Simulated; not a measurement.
## SiO2 (I-42d): the cell at rest

Wanted: the relaxed cell of SiO2 (I-42d).

Main program and level: unnamed code; DFT LDA, scalar-relativistic, plane waves, PseudoDojo norm-conserving pseudopotentials.

Most raw output is cut from this account.

**1. Set-up**

The structure is tetragonal, space group I-42d (No. 122). Conventional cell: a = 4.748 Å, b = 4.748 Å, c = 7.488 Å, α = 90.00°, β = 90.00°, γ = 90.00°. Si has 4 O at 1.62 Å nearest. Nearest to O lie 2 Si at 1.62 Å. Farther neighbours and most contacts between anions are not listed.

**2. Probe on a coarse mesh**

First a cheap look: the gap decides the mesh and the occupations, the pressure tells how far the cell has to move.

Contents of input.yaml:

```yaml
crystal:
  lattice:
    - [-2.37405, 2.37405, 3.744]
    - [2.37405, -2.37405, 3.744]
    - [2.37405, 2.37405, -3.744]
  atoms:
    - { symbol: Si, position: [0.0, 0.0, 0.0] }
    - { symbol: Si, position: [0.75, 0.25, 0.5] }
    - { symbol: O, position: [0.99838, 0.625, 0.87338] }
    - { symbol: O, position: [0.375, 0.24838, 0.37338] }
    - { symbol: O, position: [0.75162, 0.125, 0.12662] }
    - { symbol: O, position: [0.875, 0.00162, 0.62662] }
kpoints:
  mp_grid: { grid: [6, 6, 6] }
hamiltonian:
  xc: lda
  pseudopotentials: { kind: nc, accuracy: standard }
scf:
  occupations: { method: gaussian, width: 0.1 }
output:
  forces: true
  stress: true
  eigenvalues: true
```

Launch:

```bash
$ dft run input.yaml --threads 4 --pin off --max-ram 7168MiB --backend cpu --events-out ev --progress --plain --runs-dir out
```

Wall time 9.7 s (4 threads of Arm Neoverse N1, shared host); peak memory 0.52 GiB; 33 s of CPU time.

This step gave:

| Quantity | Value |
| --- | --- |
| pressure | -4.332 GPa |
| gap on the k-mesh | 5.861 eV |
| volume per atom | 14.07 Å³ |
| direct gap on mesh | 5.861 eV |

The coarse mesh shows a gap of 5.86 eV and a pressure of -4.3 GPa.

**3. Relaxation**

The cell and atoms are relaxed, since residual forces and stress would shift the frequencies.

Edit input.yaml of step 2 so:

```diff
@@ -18,3 +18,3 @@
 scf:
-  occupations: { method: gaussian, width: 0.1 }
+  occupations: { method: gaussian, width: 0.02 }
 output:
@@ -23 +23,6 @@
   eigenvalues: true
+relax:
+  adjacent_minimum: "off"
+  f_tol: 0.005
+  max_steps: 80
+  cell: { stress_tol: 0.05 }
```

Wall time 1.9 min (4 threads); peak memory 0.62 GiB; 6.4 min of CPU time.

Relaxation path:

| step | energy less that of the first step (eV) | largest force component (eV/Å) | pressure (GPa) | volume (Å³) |
| --- | --- | --- | --- | --- |
| 1 | 0.0000 | 0.4109 | -4.33 | 84.41 |
| 2 | -0.0285 | 0.2751 | -2.50 | 83.80 |
| 3 | -0.0531 | 0.0440 | 0.63 | 83.34 |
| 4 | -0.0574 | 0.0384 | 0.62 | 83.92 |
| 5 | -0.0692 | 0.0217 | 0.00 | 87.04 |
| 6 | -0.0699 | 0.0010 | 0.01 | 87.88 |
| 7* | -0.0721 | 0.0009 | 0.08 | 87.88 |
| 8 | -0.0722 | 0.0036 | -0.04 | 88.34 |
| 9* | -0.0723 | 0.0036 | -0.04 | 88.34 |

Relaxation steps marked * repeat the geometry before them on a plane-wave basis chosen anew for their cell, so energy and pressure can jump there.

The run keeps the 8 symmetry operations that it works with, so distortions that break them were not tested.

| conventional cell, symmetrised | before | after | change |
| --- | --- | --- | --- |
| a (Å) | 4.748 | 4.929 | +3.8 % |
| b (Å) | 4.748 | 4.929 | +3.8 % |
| c (Å) | 7.488 | 7.271 | -2.9 % |
| volume (Å³/atom) | 14.07 | 14.72 | +4.7 % |

The atoms that moved most (Å, as changes of fractional coordinates times the final cell):

| atom | dx | dy | dz | length |
| --- | --- | --- | --- | --- |
| O6 | 0.135 | 0.000 | 0.000 | 0.135 |
| O4 | -0.135 | 0.000 | 0.000 | 0.135 |
| O5 | 0.000 | 0.135 | 0.000 | 0.135 |
| O3 | 0.000 | -0.135 | 0.000 | 0.135 |

This step gave:

```yaml
pressure: -0.03803 GPa
gap_on_the_k_mesh: 5.827 eV
volume_per_atom: 14.72 Å³
direct_gap_on_mesh: 5.827 eV
```

In this step the volume went from 14.07 to 14.72 Å³/atom.

**4. Relaxing to small forces for the phonons**

Phonons need a cell at rest on their own settings, so the relaxation is repeated with tight tolerances on forces and stress, using the mesh and the filling of the phonon run that follows.

Contents of input.yaml:

```yaml
crystal:
  lattice:
    - [-2.4646126848, 2.4646126848, 3.6357095405]
    - [2.4646126848, -2.4646126848, 3.6357095405]
    - [2.4646126848, 2.4646126848, -3.6357095405]
  atoms:
    - { symbol: Si, position: [0.0, 0.0, 0.0] }
    - { symbol: Si, position: [0.75, 0.25, 0.5] }
    - { symbol: O, position: [0.9709933467, 0.625, 0.8459933467] }
    - { symbol: O, position: [0.375, 0.2209933467, 0.3459933467] }
    - { symbol: O, position: [0.7790066533, 0.125, 0.1540066533] }
    - { symbol: O, position: [0.875, 0.0290066533, 0.6540066533] }
kpoints:
  mp_grid: { grid: [8, 8, 8] }
hamiltonian:
  xc: lda
  pseudopotentials: { kind: nc, accuracy: standard }
scf:
  occupations: { method: fixed }
output:
  forces: true
  stress: true
  eigenvalues: true
relax:
  adjacent_minimum: "off"
  f_tol: 0.001
  max_steps: 60
  cell: { stress_tol: 0.01 }
```

Elapsed: 94 s, on 4 threads; peak memory 0.75 GiB; 5.5 min of CPU time.

Little changed from the start: no atom moved by 0.005 Å and no cell edge by 0.1 %.

Numbers from this step:

```yaml
pressure: 0.003363 GPa
gap_on_the_k_mesh: 5.828 eV
direct_gap_on_mesh: 5.828 eV
```

The largest force component left is 0.75 meV/Å and the pressure is 0.003 GPa, within the tolerances set. The cell now holds 14.72 Å³/atom.

**5. Results**

```yaml
space_group_after_relaxation_within_0p01_a: I-42d
lattice_constant_a: 4.929 Å
lattice_constant_b: 4.929 Å
lattice_constant_c: 7.271 Å
volume_per_atom: 14.7 Å³
gap_on_the_k_mesh: 5.83 eV
```

The largest force component left is 0.75 meV/Å and the pressure is 0.003 GPa, within the tolerances set. The cell now holds 14.72 Å³/atom. The relaxation keeps the symmetry of its start, so it says nothing on stability against lower symmetry.

[Logs are printed without paths, hosts, clocks, repeated set-up lines and the standing remarks that a program may print on its own settings, such as how far it seeks lower states.]

[Hosts, paths, dates, database ids (printed as entryN), source tags and the programs' standing remarks are cut or masked in the printed files.]
